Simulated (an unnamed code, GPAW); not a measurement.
# TePtSe (model structure): what the settings do to the optical spectrum, part 2 of 2

Aim: to see which settings the spectrum of TePtSe (model structure) depends on. The cell was made here by substitution or stacking, whether or not such a phase is known. The cell is first relaxed with the unnamed code.

GPAW 26.7.0; DFT, LDA, plane-wave PAW (GPAW data sets), scalar-relativistic, RPA, optical limit.

So far. Step 3 (Ground state): There is a gap, 0.97 eV on this mesh (points off the mesh can give less), so no carriers' term is needed. Step 7 (Tetrahedron sum): The static polarisability goes from 8.80 to 8.37 Å.

### Step 8. Scissors of 1 eV

A scissors shift moves all empty bands up rigidly, as a cheap stand-in for the quasiparticle correction.

The input, df.py:

```python
from gpaw.response.df import DielectricFunction

df = DielectricFunction('full.gpw', frequencies={'type': 'nonlinear', 'domega0': 0.03, 'omega2': 8},
                        ecut=80,
                        eta=0.1,
                        nbands=53,
                        truncation='2D',
                        eshift=1,
                        txt='df.txt')
for direction in ['x']:
    df.get_polarizability(xc='RPA', direction=direction, filename=f'df_{direction}.csv')
```

Started as:

```bash
OMP_NUM_THREADS=1 python df.py
```

Numbers of over 12 decimals in the logs are rounded to 6 here.

Output:

```text
Using integrator: PointIntegrator
NonLinearFrequencyDescriptor(from 0.000 to 72.933 eV, 510 points)
Nonperiodic BCs:  [False False  True]
Using integrator: PointIntegrator
NonLinearFrequencyDescriptor(from 0.000 to 72.933 eV, 510 points)
Nonperiodic BCs:  [False False  True]

Calculating chi0 body with:
    Ground state adapter containing:
    Number of spins: 1
    Number of kpoints: 324
    Number of irreducible kpoints: 37
    Number of completely occupied states: 14
    Number of partially occupied states: 14

    Linear response parametrization:
    q_c: [0.0, 0.0, 0.0]
[...]
Calculating chi0 optical extensions with:
    Ground state adapter containing:
    Number of spins: 1
    Number of kpoints: 324
    Number of irreducible kpoints: 37
    Number of completely occupied states: 14
    Number of partially occupied states: 14

    Linear response parametrization:
    Number of frequency points: 510
    Planewave cutoff: 80.0
    Number of bands: 53
    Number of planewaves: 381
    Broadening (eta): 0.1
Integrating chi0 head and wings.

Symmetries of q_c:
    Direct symmetries (Uq -> q): 6
    Indirect symmetries (TUq -> q): 6
In total 12 allowed symmetries.

37 groups of equivalent kpoints. 88.580247% reduction.

Integral kind: spectral function wings
```

Read-outs, printed or worked out from the files:

| Quantity | Value |
| --- | --- |
| static polarisability along x | 6.212 Å |
| strongest absorbance peak | 2.539 eV |
| peak absorbance | 20.11 % |

The absorbance of the free sheet has structure finer than the step of the table below, so its rows give means over 0.5 eV, whole bins alone (the curve runs from 0 to 17.6 eV). Peaks (eV: height): base run 1.56: 13.2, 1.84: 11.9, 2.86: 10.9, 5.77: 15.5, 6.66: 15.1, 11.25: 9.36; scissors of 1 eV 2.55: 20.1, 2.82: 17.4, 3.81: 14.5, 6.76: 17.8, 7.67: 17.1, 12.18: 10.1.

The runs together. Absorbance of the free sheet against photon energy; means over each step:

| photon energy (eV) | base run (%) | scissors of 1 eV (%) |
| --- | --- | --- |
| 0.5 | 0.115 | 0.0226 |
| 1.0 | 1.70 | 0.108 |
| 1.5 | 10.4 | 0.406 |
| 2.0 | 9.94 | 3.24 |
| 2.5 | 8.81 | 16.3 |
| 3.0 | 9.68 | 14.4 |
| 3.5 | 8.62 | 12.1 |
| 4.0 | 7.66 | 12.8 |
| 4.5 | 6.18 | 11.1 |
| 5.0 | 8.76 | 9.61 |
| 5.5 | 12.8 | 7.59 |
| 6.0 | 14.2 | 10.4 |
| 6.5 | 13.4 | 14.8 |
| 7.0 | 10.3 | 16.3 |
| 7.5 | 7.28 | 15.3 |
| 8.0 | 5.68 | 11.7 |
| 8.5 | 4.93 | 8.25 |
| 9.0 | 6.15 | 6.42 |
| 9.5 | 6.79 | 5.53 |
| 10.0 | 6.00 | 6.85 |
| 10.5 | 7.51 | 7.50 |
| 11.0 | 8.03 | 6.61 |
| 11.5 | 7.55 | 8.23 |
| 12.0 | 7.15 | 8.75 |
| 12.5 | 6.56 | 8.21 |
| 13.0 | 6.33 | 7.75 |
| 13.5 | 5.36 | 7.10 |
| 14.0 | 5.09 | 6.83 |
| 14.5 | 5.15 | 5.79 |
| 15.0 | 4.65 | 5.49 |
| 15.5 | 4.78 | 5.53 |
| 16.0 | 4.66 | 5.00 |
| 16.5 | 4.33 | 5.14 |
| 17.0 | 3.72 | 4.99 |

The static polarisability goes from 8.80 to 6.21 Å.

### Step 9. Coarser mesh, 12×12×1

The spectrum is a sum over the zone, so the mesh is the first thing to converge.

This step: DFT, LDA, plane-wave PAW (GPAW data sets), scalar-relativistic, bands at fixed density (GPAW 26.7.0).

The input, nscf.py:

```python
from ase.dft.bandgap import bandgap
from gpaw import GPAW, FermiDirac

calc = GPAW('gs.gpw').fixed_density(kpts={'size': (12, 12, 1), 'gamma': True}, nbands=59, convergence={'bands': 53},
                                    occupations=FermiDirac(0.001), txt='nscf.txt')
print('gap (eV)', bandgap(calc, output=None)[0])
print('direct gap (eV)', bandgap(calc, direct=True, output=None)[0])
print('top band over the Fermi level (eV)', min(calc.get_eigenvalues(kpt=k)[52] for k in range(len(calc.get_ibz_k_points()))) - calc.get_fermi_level())
calc.write('full.gpw', mode='all')
```

Started as:

```bash
OMP_NUM_THREADS=1 python nscf.py
```

Output:

```text
Diagonalizing LCAO Hamiltonian
Converting LCAO to pw mode
convergence criteria:
- Maximum integral of absolute [eigenst]ate change: 4e-08 eV^2 / valence electron
maximum number of iterations: 150

SCF iterations
|iter     |      energy | eigst |  dens |
|iter:   1||             | +3.49 |       |
|iter:   2||             | +2.08 |       |
|iter:   3||             | +1.12 |       |
[...]
|iter:  13||             | -6.72 |       |
|iter:  14||             | -7.21 |       |
|iter:  15||             | -7.61c|       |
SCF steps: 15
  __  _  _
 | _ |_)|_||  |
 |__||  | ||/\| - 26.7.0

Versions:
  Python: 3.12.14
  ASE:    3.29.0
  Numpy:  2.5.5
  Scipy:  1.18.1
  Libxc:  7.0.0

Input parameters:
  mode=PW(ecut=450.000000),
  convergence={'bands': 53},
  gpts=array([20, 20, 96]),
  kpts=MonkhorstPack(size=(12, 12, 1), gamma=True),
  maxiter=150,
  nbands=59,
  occupations=Occupations(name='fermi-dirac', width=0.001, fixmagmom=False),
  parallel={},
  xc=XC(name='LDA')

--- standard output ---
gap (eV) 0.977490
direct gap (eV) 1.356748
top band over the Fermi level (eV) 17.624059
```

Numbers from this step:

```
gap on the k-mesh      : 0.9775 eV
direct gap on the mesh : 1.357 eV
```

Against step 4 (now k-mesh 12×12×1), the direct gap on the mesh goes from 1.22 eV to 1.36 eV.

### Step 10. Dielectric function on the coarser mesh, 12×12×1

A change of the response mesh tests the sum over the zone.

This step: DFT, LDA, plane-wave PAW (GPAW data sets), scalar-relativistic, RPA, optical limit (GPAW 26.7.0).

df.py: that of step 8 with these lines changed.

```diff
@@ -7,3 +7,2 @@
                         truncation='2D',
-                        eshift=1,
                         txt='df.txt')
```

Started as:

```bash
OMP_NUM_THREADS=1 python df.py
```

Output:

```text
Using integrator: PointIntegrator
NonLinearFrequencyDescriptor(from 0.000 to 72.933 eV, 510 points)
Nonperiodic BCs:  [False False  True]
Using integrator: PointIntegrator
NonLinearFrequencyDescriptor(from 0.000 to 72.933 eV, 510 points)
Nonperiodic BCs:  [False False  True]

Calculating chi0 body with:
    Ground state adapter containing:
    Number of spins: 1
    Number of kpoints: 144
    Number of irreducible kpoints: 19
    Number of completely occupied states: 14
    Number of partially occupied states: 14

    Linear response parametrization:
    q_c: [0.0, 0.0, 0.0]
[...]
Calculating chi0 optical extensions with:
    Ground state adapter containing:
    Number of spins: 1
    Number of kpoints: 144
    Number of irreducible kpoints: 19
    Number of completely occupied states: 14
    Number of partially occupied states: 14

    Linear response parametrization:
    Number of frequency points: 510
    Planewave cutoff: 80.0
    Number of bands: 53
    Number of planewaves: 381
    Broadening (eta): 0.1
Integrating chi0 head and wings.

Symmetries of q_c:
    Direct symmetries (Uq -> q): 6
    Indirect symmetries (TUq -> q): 6
In total 12 allowed symmetries.

19 groups of equivalent kpoints. 86.805556% reduction.

Integral kind: spectral function wings
```

Read-outs, printed or worked out from the files:

- static polarisability along x: 8.633 Å

The sum runs over mesh points 0.16 Å⁻¹ apart with no interpolation, so peaks are partly noise of the mesh and static values carry its error.

The absorbance of the free sheet has structure finer than the step of the table below, so its rows give means over 0.5 eV, whole bins alone (the curve runs from 0 to 17.6 eV). Peaks (eV: height): base run 1.56: 13.2, 1.84: 11.9, 2.86: 10.9, 5.77: 15.5, 6.66: 15.1, 11.25: 9.36; dielectric function on the coarser mesh, 12×12×1 1.70: 14.2, 2.70: 11.4, 3.76: 10.9, 5.87: 18.3, 6.66: 14.4, 11.18: 9.18.

The runs together. Absorbance of the free sheet against photon energy; means over each step:

| photon energy (eV) | base run (%) | dielectric function on the coarser mesh, 12×12×1 (%) |
| --- | --- | --- |
| 0.5 | 0.115 | 0.104 |
| 1.0 | 1.70 | 1.25 |
| 1.5 | 10.4 | 11.1 |
| 2.0 | 9.94 | 9.09 |
| 2.5 | 8.81 | 9.22 |
| 3.0 | 9.68 | 9.84 |
| 3.5 | 8.62 | 8.36 |
| 4.0 | 7.66 | 7.54 |
| 4.5 | 6.18 | 6.14 |
| 5.0 | 8.76 | 9.10 |
| 5.5 | 12.8 | 11.9 |
| 6.0 | 14.2 | 14.9 |
| 6.5 | 13.4 | 13.1 |
| 7.0 | 10.3 | 10.6 |
| 7.5 | 7.28 | 7.28 |
| 8.0 | 5.68 | 5.74 |
| 8.5 | 4.93 | 4.69 |
| 9.0 | 6.15 | 6.39 |
| 9.5 | 6.79 | 6.48 |
| 10.0 | 6.00 | 6.06 |
| 10.5 | 7.51 | 7.43 |
| 11.0 | 8.03 | 8.32 |
| 11.5 | 7.55 | 7.50 |
| 12.0 | 7.15 | 7.08 |
| 12.5 | 6.56 | 6.40 |
| 13.0 | 6.33 | 6.52 |
| 13.5 | 5.36 | 5.27 |
| 14.0 | 5.09 | 5.16 |
| 14.5 | 5.15 | 5.13 |
| 15.0 | 4.65 | 4.61 |
| 15.5 | 4.78 | 4.71 |
| 16.0 | 4.66 | 4.83 |
| 16.5 | 4.33 | 4.20 |
| 17.0 | 3.72 | 3.75 |

The static polarisability goes from 8.80 to 8.63 Å.

### Step 11. Result

Missteps, static runs and runs along another axis are left out of this table.

Results by setting:

| no. | run | static polarisability along x (Å) |
| --- | --- | --- |
| 1 | dielectric function, RPA | 8.804 |
| 2 | tetrahedron sum | 8.374 |
| 3 | scissors of 1 eV | 6.212 |
| 4 | dielectric function on the coarser mesh, 12×12×1 | 8.633 |

### Step 12. Results

```yaml
static_polarisability_along_x: 8.80 Å
```

The static polarisability moves most in “scissors of 1 eV” (-29 %), “tetrahedron sum” (-5 %) and “dielectric function on the coarser mesh, 12×12×1” (-2 %). On the mesh the gap is 0.97 eV and the least direct gap 1.22 eV, so on this mesh the band edges lie at different points. Across the runs of step 11 the static polarisability along x runs from 6.21 Å (scissors of 1 eV) to 8.80 Å (dielectric function, RPA). Excitons and phonon-assisted transitions are missing; LDA gaps are as a rule too small, which pulls the onset down and the polarisability up. Spin-orbit coupling is left out although heavy atoms are present. The curves end at 18 eV, about where the summed bands run out. GPAW gives the polarisability directly, with the Coulomb interaction cut off across the sheet. In this version of GPAW the matrix elements of the optical limit are incomplete, which can lower ε − 1 by up to a tenth where first-row anions or d states rule, and shift it by more in d metals. In the base run the sum runs over mesh points 0.11 Å⁻¹ apart with no interpolation, so peaks are partly noise of the mesh; over so small a direct gap single mesh points weigh heavily, so ε∞, n and their changes from run to run can be far off. Besides steps told in other documents, this task had 1 run with a known fault of program or setting; those not told in a step above aren't shown.

[Machine, clock and banner lines and Python warnings are left out of the logs.]

[Logs are printed without paths, hosts, clocks, repeated set-up lines and the standing remarks that a program may print on its own settings, such as how far it seeks lower states.]

[Hosts, paths, dates, database ids (printed as entryN), source tags and the programs' standing remarks are cut or masked in the printed files.]
